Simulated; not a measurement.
## The substitutional impurity Si_O in Al2O3 (R-3c) at charge +1

Aim: the structure, spin and electronic states of Si_O in Al2O3 (R-3c) with charge +1. The model is a cell of 80 host atoms with 1 O taken out and 1 Si put in.

Method: plane-wave PAW DFT, PBEsol; relaxation and single points of a defect supercell at fixed charge in a uniform background.

## 1. Starting point

The cell holds 80 atoms: 32 Al, 47 O and 1 Si. Its edges and angles: a = 10.278 Å, b = 10.278 Å, c = 10.278 Å, α = 55.3°, β = 55.3°, γ = 55.3°. It derives from Al2O3 (space group R-3c). Nearest the centre at fractional (0.625, 0.278, 0.472): Si49 at 0.00 Å, Al2 at 1.86 Å, Al41 at 1.86 Å, Al53 at 1.97 Å, Al54 at 1.97 Å, O16 at 2.53 Å, O80 at 2.53 Å, O58 at 2.62 Å. The cell carries charge +1.

As a file:

```xyz
80
Lattice="4.7733 2.7559 8.6752 -4.7733 2.7559 8.6752 0.0000 -5.5117 8.6752" Properties=species:S:1:pos:R:3 pbc="T T T"
Al    0.0000    0.0000    8.4317
Al    0.0000    0.0000   11.0876
Al    0.0000    0.0000    1.9253
Al    0.0000    0.0000    4.5811
O     0.9268   -1.3779    5.4220
O     1.6567    0.1137    7.5908
O    -1.6567   -0.1137    5.4220
O     0.7299    1.4916    5.4220
O    -0.7299   -1.4916    7.5908
O    -0.9268    1.3779    7.5908
Al    0.0000   -2.7559   12.7694
Al    0.0000   -2.7559   15.4252
Al    0.0000   -2.7559    6.2629
Al    0.0000   -2.7559    8.9188
O     0.9268   -4.1338    9.7597
O     1.6567   -2.6422   11.9285
O    -1.6567   -2.8696    9.7597
O     0.7299   -1.2642    9.7597
O    -0.7299   -4.2475   11.9285
O    -0.9268   -1.3779   11.9285
Al   -2.3867    1.3779   12.7694
Al   -2.3867    1.3779   15.4252
Al   -2.3867    1.3779    6.2629
Al   -2.3867    1.3779    8.9188
O    -1.4598    0.0000    9.7597
O    -0.7299    1.4916   11.9285
O    -4.0434    1.2642    9.7597
O    -1.6567    2.8696    9.7597
O    -3.1166   -0.1137   11.9285
O    -3.3135    2.7559   11.9285
Al   -2.3867   -1.3779   17.1070
Al   -2.3867   -1.3779   19.7628
Al   -2.3867   -1.3779   10.6005
Al   -2.3867   -1.3779   13.2564
O    -1.4598   -2.7559   14.0973
O    -0.7299   -1.2642   16.2661
O    -4.0434   -1.4916   14.0973
O    -1.6567    0.1137   14.0973
O    -3.1166   -2.8696   16.2661
O    -3.3135    0.0000   16.2661
Al    2.3867    1.3779   12.7694
Al    2.3867    1.3779   15.4252
Al    2.3867    1.3779    6.2629
Al    2.3867    1.3779    8.9188
O     3.3135    0.0000    9.7597
O     4.0434    1.4916   11.9285
O     0.7299    1.2642    9.7597
O     3.1166    2.8696    9.7597
Si    1.6567   -0.1137   11.9285
O     1.4598    2.7559   11.9285
Al    2.3867   -1.3779   17.1070
Al    2.3867   -1.3779   19.7628
Al    2.3867   -1.3779   10.6005
Al    2.3867   -1.3779   13.2564
O     3.3135   -2.7559   14.0973
O     4.0434   -1.2642   16.2661
O     0.7299   -1.4916   14.0973
O     3.1166    0.1137   14.0973
O     1.6567   -2.8696   16.2661
O     1.4598    0.0000   16.2661
Al    0.0000    2.7559   17.1070
Al    0.0000    2.7559   19.7628
Al    0.0000    2.7559   10.6005
Al    0.0000    2.7559   13.2564
O     0.9268    1.3779   14.0973
O     1.6567    2.8696   16.2661
O    -1.6567    2.6422   14.0973
O     0.7299    4.2475   14.0973
O    -0.7299    1.2642   16.2661
O    -0.9268    4.1338   16.2661
Al    0.0000    0.0000   21.4446
Al    0.0000    0.0000   24.1004
Al    0.0000    0.0000   14.9382
Al    0.0000    0.0000   17.5940
O     0.9268   -1.3779   18.4349
O     1.6567    0.1137   20.6037
O    -1.6567   -0.1137   18.4349
O     0.7299    1.4916   18.4349
O    -0.7299   -1.4916   20.6037
O    -0.9268    1.3779   20.6037
```

The host's dielectric constants go in as inputs: (3.29, 3.29, 3.26) for the electrons alone, (9.66, 9.66, 11.75) with the ions, from a response run on this crystal (DFPT, PBEsol) at that run's own cell.

The cell's shortest repeat is 9.5 Å.

Spin is on, and the cell's moment is fixed at 3 μB.

## 2. Relaxing the atoms, PBEsol

Random displacements of about 0.05 Å break the site symmetry at the start, so that the relaxation can reach a distorted minimum if there is one. Forces are taken at one point at (¼, ¼, ¼). The cell holds 1 electron fewer than the neutral one, with a uniform background that keeps it neutral on the whole. The moment is locked at 3 μB to get this spin state; other moments, where tried, are runs of their own.

qp1_M3.relax/input.yaml reads:

```yaml
crystal:
  lattice:
    - [2.38665266, 1.37793456, 4.33762254]
    - [-2.38665266, 1.37793456, 4.33762254]
    - [0.0, -2.75586912, 4.33762254]
  atoms:
    - { symbol: Al, position: [0.6479532, 0.6479532, 0.6479532] }
    - { symbol: Al, position: [0.8520468, 0.8520468, 0.8520468] }
    - { symbol: Al, position: [0.1479532, 0.1479532, 0.1479532] }
    - { symbol: Al, position: [0.3520468, 0.3520468, 0.3520468] }
    - { symbol: O, position: [0.44416831, 0.05583169, 0.75] }
    - { symbol: O, position: [0.94416831, 0.25, 0.55583169] }
    - { symbol: O, position: [0.05583169, 0.75, 0.44416831] }
    - { symbol: O, position: [0.75, 0.44416831, 0.05583169] }
    - { symbol: O, position: [0.25, 0.55583169, 0.94416831] }
    - { symbol: O, position: [0.55583169, 0.94416831, 0.25] }
  supercell: [2, 2, 2]
  defects: [{ substitution: { at: 48, symbol: Si } }]
total_charge: 1
basis:
  ecutwfc: 420
  xc_grid: 2
hamiltonian:
  xc: pbesol
  pseudopotentials: { kind: paw, paw: { folder: soft_1 }, xc_functional: pbe }
kpoints:
  mp_grid: { grid: [1, 1, 1], shift: [0.25, 0.25, 0.25] }
magnetization:
  spin_polarized: true
  initial_magnetization: 3
  spin_locking: { lock_magnetization: hard }
scf:
  occupations: { method: fixed }
  max_iter: 80
output:
  forces: true
  charged_corrections: { epsilon: [3.29, 3.29, 3.26], static_epsilon: [9.66, 9.66, 11.75] }
relax:
  f_tol: 0.02
  max_steps: 80
  random_displacement: { amplitude: 0.05, seed: 8102 }
checkpoint:
  write: "../qp1_M3.relax.run"
  compress: false
  write_wavefunctions: true
  write_every: 100000
```

Run with:

```sh
> dft run input.yaml --threads 4 --pin off --max-ram 7536MiB --backend cpu --events-out ev --progress --plain --runs-dir out
```

Numbers of over 12 decimals in the logs are rounded to 6 here.

The program printed:

```text
[... repeated set-up lines and file paths are left out, and long positions are rounded to six places ...]
Engine: dft, x86_64-unknown-linux-gnu
Pseudopotentials: kind: paw
Pseudopotential: Al, paw, valence charge 3, recommended cutoff 420 eV (normal), soft_1/Al.paw
Pseudopotential: O, paw, valence charge 6, recommended cutoff 420 eV (normal), soft_1/O.paw
Pseudopotential: Si, paw, valence charge 4, recommended cutoff 420 eV (normal), soft_1/Si.paw
Functional definition: PBEsol
  exchange = pbesol_x
  correlation = pbesol_c
Crystal: 80 atoms, lattice volume = 684.717 Å³
Basis set: ecut = 420 eV, 13355 PW (Γ), exchange–correlation on 144×144×144 points (8 copies of the dense FFT grid, shifted against one another)
Bands: 272, of which v1, the nominal top of the filled ones, is band 191 counted from 1 (190 counted from 0)
Symmetry: 1 space group operations
k-points: 1
Non-local potential: Al, projectors of the file, l = 0: 2, l = 1: 2, l = 2: 1
Non-local potential: O, projectors of the file, l = 0: 2, l = 1: 2, l = 2: 1
Non-local potential: Si, projectors of the file, l = 0: 2, l = 1: 2, l = 2: 1
PAW form: soft (Blöchl's): semilocal exchange-correlation on the pseudo side does not see the compensation charge
PAW frozen core: Al, regenerated for the run's functional, and the local potential with it (the file was generated under x = pbe(κ = 0.804, μ = 0.219515), c = pbe(β = 0.066725))
PAW frozen core: O, regenerated for the run's functional, and the local potential with it (the file was generated under x = pbe(κ = 0.804, μ = 0.219515), c = pbe(β = 0.066725))
PAW frozen core: Si, regenerated for the run's functional, and the local potential with it (the file was generated under x = pbe(κ = 0.804, μ = 0.219515), c = pbe(β = 0.066725))
PAW one-centre angular grid: Al, 110 points (default); XC on 64 Gauss nodes
PAW one-centre angular grid: O, 110 points (default); XC on 64 Gauss nodes
PAW one-centre angular grid: Si, 110 points (default); XC on 64 Gauss nodes
Initial density: superposition of atomic densities (chi_scale 0.1, normalization cell, long waves kept (reshape's long-wave potential 0.43 eV rms))
Starting moments: Σ|m| = 3 μB on 80 of 80 sites
Initial wavefunctions: pseudopotential atomic-orbital guess
Functional: x = pbesol(κ = 0.804, μ = 0.123457), c = pbesol(β = 0.046)
SCF iter   1: F=—  HF=-43909.582710 eV  |F-HF|=—  |Δ(HF+E_count)|=         —  Δρ=6.01e-2 (↑6.01e-2 ↓5.79e-2)  dr2=1.04e2  dr2_m=3.81e-1  M=3.000 μB ∫|m|=3.011 μB  β_m=0.30  ethr=3.10e-3  ⟨swp⟩=6.0  Hψ=1710  notcnv=0  defer=150
preconditioner: auto → Resta (q_TF=auto, 2.474 Å⁻¹)  ε∞=3.4  [insulator: Δε(μ)=0.072 eV  Ē_g=17.815 eV  n_scr=174 (ndim 8)  ℏωp=27.7 eV  f_vac=0.000  ε∞_Penn≈3.4]
spin=Collinear: Resta preconditioning applied to the charge; magnetization (m = ρ↑ − ρ↓) channel mixes plain (no charge-response kernel on spin).
SCF iter   2: F=—  HF=-43888.446337 eV  |F-HF|=—  |Δ(HF+E_count)|=    2.11e1  Δρ=3.12e-2 (↑3.12e-2 ↓3.06e-2)  dr2=2.67e1  dr2_m=4.04e-1  M=3.000 μB ∫|m|=3.054 μB  β_m=0.44  ethr=3.10e-3  ⟨swp⟩=2.5  Hψ=1105  notcnv=0  defer=157
SCF iter   3: F=—  HF=-43881.606765 eV  |F-HF|=—  |Δ(HF+E_count)|=    6.84e0  Δρ=1.42e-2 (↑1.42e-2 ↓1.33e-2)  dr2=2.79e0  dr2_m=7.07e-2  M=3.000 μB ∫|m|=3.081 μB  β_m=0.53  ethr=3.10e-3  ⟨swp⟩=2.5  Hψ=820  notcnv=0  defer=158
SCF iter   4: F=—  HF=-43881.136413 eV  |F-HF|=—  |Δ(HF+E_count)|=   4.70e-1  Δρ=5.46e-3 (↑5.46e-3 ↓5.36e-3)  dr2=4.70e-1  dr2_m=1.49e-2  M=3.000 μB ∫|m|=3.082 μB  β_m=0.59  ethr=7.32e-4  ⟨swp⟩=2.0  Hψ=778  notcnv=0  defer=159
SCF iter   5: F=—  HF=-43881.111641 eV  |F-HF|=—  |Δ(HF+E_count)|=   2.48e-2  Δρ=1.09e-3 (↑1.06e-3 ↓1.09e-3)  dr2=2.78e-2  dr2_m=6.74e-4  M=3.000 μB ∫|m|=3.087 μB  β_m=0.70  ethr=1.23e-4  ⟨swp⟩=3.0  Hψ=770  notcnv=0  defer=159
SCF iter   6: F=—  HF=-43881.113419 eV  |F-HF|=—  |Δ(HF+E_count)|=   1.78e-3  Δρ=4.32e-4 (↑4.20e-4 ↓4.32e-4)  dr2=3.50e-3  dr2_m=3.09e-5  M=3.000 μB ∫|m|=3.078 μB  β_m=0.67  ethr=7.30e-6  ⟨swp⟩=3.0  Hψ=688  notcnv=0  defer=159
SCF iter   7: F=—  HF=-43881.113999 eV  |F-HF|=—  |Δ(HF+E_count)|=   5.79e-4  Δρ=1.44e-4 (↑1.36e-4 ↓1.44e-4)  dr2=3.95e-4  dr2_m=9.54e-6  M=3.000 μB ∫|m|=3.077 μB  β_m=0.73  ethr=9.20e-7  ⟨swp⟩=2.0  Hψ=836  notcnv=0  defer=159
SCF iter   8: F=—  HF=-43881.114149 eV  |F-HF|=—  |Δ(HF+E_count)|=   1.50e-4  Δρ=5.50e-5 (↑4.88e-5 ↓5.50e-5)  dr2=5.94e-5  dr2_m=2.02e-6  M=3.000 μB ∫|m|=3.076 μB  β_m=0.75  ethr=1.04e-7  ⟨swp⟩=2.0  Hψ=709  notcnv=0  defer=159
SCF iter   9: F=-43881.114169 eV  HF=-43881.114170 eV  |F-HF|=1.15e-6  |Δ(HF+E_count)|=   2.10e-5  Δρ=1.37e-5 (↑1.35e-5 ↓1.37e-5)  dr2=4.11e-6  dr2_m=1.16e-7  M=3.000 μB ∫|m|=3.075 μB  ethr=2.62e-9  ⟨swp⟩=4.0  Hψ=1529  notcnv=0
SCF 1 converged in 9 iterations: F = -43881.114169 eV  dr2 = 4.11e-6
  greatest PAW one-centre occupation: 0.862 electrons in one spin orbital (limit 2), on the O atom at site 17 (counted from 0), in its partial waves of l = 0
relax step   1: F+E_penalty+E_count = -43881.11416865 eV  Δ(F+E_penalty+E_count) = +0.000e0 eV  max|allowed force component| = 1.346e1 eV/Å  Δτ_max = 0.0000 Å  (9 SCF iters, dr2 threshold 1.00e-5 eV, accepted)
[... the SCF cycles and remarks between the steps are left out from here to the last step ...]
relax step   2: F+E_penalty+E_count = -43887.57168541 eV  Δ(F+E_penalty+E_count) = -6.458e0 eV  max|allowed force component| = 5.869e0 eV/Å  Δτ_max = 0.1949 Å  (6 SCF iters, dr2 threshold 1.00e-4 eV, accepted)
relax step   3: F+E_penalty+E_count = -43890.11040271 eV  Δ(F+E_penalty+E_count) = -2.539e0 eV  max|allowed force component| = 1.867e0 eV/Å  Δτ_max = 0.2000 Å  (6 SCF iters, dr2 threshold 1.00e-4 eV, accepted)
relax step   4: F+E_penalty+E_count = -43890.42870787 eV  Δ(F+E_penalty+E_count) = -3.183e-1 eV  max|allowed force component| = 2.895e-1 eV/Å  Δτ_max = 0.0935 Å  (5 SCF iters, dr2 threshold 1.00e-4 eV, accepted)
relax step   5: F+E_penalty+E_count = -43890.45344391 eV  Δ(F+E_penalty+E_count) = -2.474e-2 eV  max|allowed force component| = 4.069e-2 eV/Å  Δτ_max = 0.0430 Å  (5 SCF iters, dr2 threshold 5.24e-6 eV, accepted)
SCF iter   1: F=—  HF=-43890.453763 eV  |F-HF|=—  |Δ(HF+E_count)|=         —  Δρ=1.19e-4 (↑1.19e-4 ↓1.13e-4)  dr2=4.74e-4  dr2_m=1.20e-5  M=3.000 μB ∫|m|=3.066 μB  β_m=0.30  ethr=9.16e-7  ⟨swp⟩=4.5  Hψ=1058  notcnv=0  defer=159
SCF iter   2: F=—  HF=-43890.453679 eV  |F-HF|=—  |Δ(HF+E_count)|=   8.44e-5  Δρ=8.34e-5 (↑8.34e-5 ↓7.71e-5)  dr2=2.17e-4  dr2_m=6.50e-6  M=3.000 μB ∫|m|=3.066 μB  β_m=0.61  ethr=1.24e-7  ⟨swp⟩=1.0  Hψ=560  notcnv=0  defer=157
SCF iter   3: F=—  HF=-43890.453632 eV  |F-HF|=—  |Δ(HF+E_count)|=   4.70e-5  Δρ=1.59e-5 (↑1.44e-5 ↓1.59e-5)  dr2=4.27e-6  dr2_m=2.33e-7  M=3.000 μB ∫|m|=3.066 μB  β_m=0.62  ethr=5.70e-8  ⟨swp⟩=2.0  Hψ=676  notcnv=0  defer=155
SCF iter   4: F=—  HF=-43890.454073 eV  |F-HF|=—  |Δ(HF+E_count)|=   4.41e-4  Δρ=6.56e-6 (↑6.35e-6 ↓6.56e-6)  dr2=7.29e-7  dr2_m=5.05e-8  M=3.000 μB ∫|m|=3.066 μB  β_m=0.74  ethr=1.12e-9  ⟨swp⟩=2.0  Hψ=717  notcnv=0  defer=155
SCF iter   5: F=-43890.454073 eV  HF=-43890.454073 eV  |F-HF|=2.84e-8  |Δ(HF+E_count)|=   2.59e-8  Δρ=1.71e-6 (↑1.55e-6 ↓1.71e-6)  dr2=4.94e-8  dr2_m=1.64e-9  M=3.000 μB ∫|m|=3.066 μB  ethr=2.62e-11  ⟨swp⟩=2.5  Hψ=1637  notcnv=0
SCF 6 converged in 5 iterations: F = -43890.454073 eV  dr2 = 4.94e-8
relax step   6: F+E_penalty+E_count = -43890.45407295 eV  Δ(F+E_penalty+E_count) = -6.290e-4 eV  max|allowed force component| = 4.148e-3 eV/Å  Δτ_max = 0.0042 Å  (5 SCF iters, accepted)
NSCF: frozen V_eff on 1 k-points
the band table was solved once a step of the walk had ended and its energy, with any forces and stress, was formed, with the checks that follow a solve (2819 applications of the Hamiltonian). They found nothing against the state; [...]
SCF converged after 5 iterations
Magnetization: 3.0000 μB (192.0000 up, 189.0000 down)
Absolute magnetization: 3.0706 μB (∫|ρ↑−ρ↓|, with the PAW one-centre terms)
Spin contamination: 0.0033 ħ² per cell (⟨S²⟩ above its minimum at these occupations)
Per-site moments (μB) at R_I (Å): [(0.000156891, 0.755371), (0.024330, 0.720456), (8.064512843833435e-5, 0.764943), [... 77 left out ...]
Free energy (F): -43890.454073 eV
Harris-Foulkes:  -43890.454073 eV  (|F-HF|=2.84e-8)
Internal energy: -43890.454073 eV  (E = F + TS)
E sigma→0 (E₀):  -43890.454073 eV
Fermi energy:    10.800053 (↑ 10.800053, ↓ 7.674893) eV
--- Per-component energies (eV) ---
  E_band       = 513.001445
  E_kinetic    = 8970.109056
  E_local      = -15568.843774  (includes V_loc(G=0)·N_el)
  E_nonlocal   = 2804.750069
  E_hartree    = 5929.813143
  E_xc         = -4662.936452
  E_vxc        = -5367.945387  (∫ρ·V_xc dr)
  E_paw        = -22520.737890  (= ΣΔE_a)
  E_vpaw       = -2184.727464  (= ΣTr[D̂ρ^β])
  E_aug_tail   = 0.037244  (compensation charges beyond the density's cutoff)
  E_ewald      = -18844.948011
  E_core_change = 2.302543  (= ΣΔE_core)
  E_smearing   = -0.000000  (= −TS)
  E_closure    = -0.000000  (closes the sum)
  E_deformation_potential = 18.781470  (in the stress; not in F)
  Σ components = -43890.454073   (vs F -43890.454073, Δ=0.00e0)
--- Forces (eV/Å), atoms counted from 1 ---
  atom   1  Al     0.00001089     0.00001653     0.00375216
  atom   2  Al    -0.00138039     0.00258743     0.00021937
  [... 13 atoms left out ...]
  atom  16  O      0.00123650    -0.00029854    -0.00260728
  [... 1 atom left out ...]
  atom  18  O     -0.00028441    -0.00048904    -0.00033565
  [... 22 atoms left out ...]
  atom  41  Al    -0.00091934     0.00111161     0.00071692
  [... 3 atoms left out ...]
  atom  45  O     -0.00134638     0.00171433    -0.00021074
  [... 3 atoms left out ...]
  atom  49  Si     0.00078657    -0.00073203     0.00005442
  [... 3 atoms left out ...]
  atom  53  Al    -0.00069839     0.00061596     0.00113165
  atom  54  Al    -0.00051434     0.00156263    -0.00150990
  [... 3 atoms left out ...]
  atom  58  O     -0.00061092     0.00001103    -0.00028430
  [... 21 atoms left out ...]
  atom  80  O     -0.00004661    -0.00072742     0.00171551
  max |Σ_I F_I| component: 1.11e-5 eV/Å
--- Charged-cell corrections in eV (Makov–Payne, q = +1.000 e, ε = [9.660, 9.660, 11.750]) ---
  F (periodic)     = -43890.454073  (uncorrected; the corrections below are reported, never added to it)
  E_corr1          = +0.228800  (monopole, q²α_M/2ε̄L, of the cell on which ε is isotropic)
  F Makov-Payne    = -43890.225273  (F + E_corr1; no measured alignment; for a localised charge, not one spread in a band: unchecked)
  no potential alignment in this run, which stands beside a crystal: run the host's input off dft write-host-input, and read the two finished runs by dft place-levels (neither reads a slab, a wire or a sheet, whose cell leaves a vacuum)
--- Band table (eV) ---
  k-point 0 ↑: bands = ["-11.4650", "-10.9599", "-10.6044", "-10.5121", [... 264 left out ...] "20.5876", "20.6561", "20.7228", "20.7365"]
  k-point 0 ↓: bands = ["-11.4448", "-10.9388", "-10.5881", "-10.4997", [... 264 left out ...] "20.6419", "20.7013", "20.7517", "20.7775"]
--- Relaxed structure (6 steps of the walk, 6 accepted, 0 SCFs on fresh bases) ---
  F+E_penalty+E_count = -43890.45407295 eV   max|allowed force component| = 4.148e-3 eV/Å
  atoms:
    - { symbol: Al, position: [0.321308, 0.318965, 0.322839] }
    - { symbol: Al, position: [0.379019, 0.461263, 0.417813] }
    [... 13 atoms left out ...]
    - { symbol: O, position: [0.470762, 0.121352, 0.780419] }
    [... 1 atom left out ...]
    - { symbol: O, position: [0.366174, 0.223469, 0.528124] }
    [... 22 atoms left out ...]
    - { symbol: Al, position: [0.870745, 0.332133, 0.288562] }
    [... 3 atoms left out ...]
    - { symbol: O, position: [0.718732, 0.025515, 0.378303] }
    [... 3 atoms left out ...]
    - { symbol: Si, position: [0.624821, 0.299731, 0.450453] }
    [... 3 atoms left out ...]
    - { symbol: Al, position: [0.561462, 0.059055, 0.584667] }
    - { symbol: Al, position: [0.688326, 0.165229, 0.691007] }
    [... 3 atoms left out ...]
    - { symbol: O, position: [0.883566, 0.221812, 0.526514] }
    [... 21 atoms left out ...]
    - { symbol: O, position: [0.778984, 0.969554, 0.628632] }
```

The job ended after 39 s (4 threads of Intel Xeon Gold 6455B (Sapphire Rapids), shared host; peak memory 2.3 GiB).

The steps of the relaxation:

```
step  energy less that of the first step (eV)  largest force component (eV/Å)
   1                                   0.0000                         13.4553
   2                                  -6.4575                          5.8694
   3                                  -8.9962                          1.8669
   4                                  -9.3145                          0.2895
   5                                  -9.3393                          0.0407
   6                                  -9.3399                          0.0041
```

The atoms that moved most (Å, from the sites as typed, ahead of the random displacement, the mean shift of all atoms taken out):

```
atom      dx      dy      dz  length
Al41   0.184   0.349   0.171   0.430
 Al2  -0.393   0.015  -0.172   0.429
Si49  -0.106   0.181   0.002   0.210
Al54   0.110  -0.076   0.145   0.197
Al53   0.011  -0.132  -0.144   0.196
 O25  -0.149  -0.063  -0.095   0.188
  O7   0.129   0.097   0.095   0.188
 Al4   0.121   0.061   0.018   0.137
```

The largest force component ends at 0.0041 eV/Å, within the tolerance of 0.02 eV/Å. The energy fell by 9.34 eV, counted from the randomly displaced start.

Neighbours of Si49 at the end:

```
atom  distance (Å)
 Al2         2.194
Al41         2.194
Al54         2.318
Al53         2.319
 O65         2.662
 O47         2.664
 O16         2.737
 O80         2.738
 O58         2.749
 O18         2.750
 O26         2.770
 O50         2.772
```

(Part 1 of 2 ends here.)

[Logs are printed without paths, hosts, clocks, repeated set-up lines and the standing remarks that a program may print on its own settings, such as how far it seeks lower states.]

[Hosts, paths, dates, database ids (printed as entryN), source tags and the programs' standing remarks are cut or masked in the printed files.]

[A defect's name tells the site on which it was built; relaxed atoms can leave that site.]

[For some hosts the program warned that the k-mesh of the response run may be too coarse for force constants and the static dielectric constant; such warnings are not shown here.]
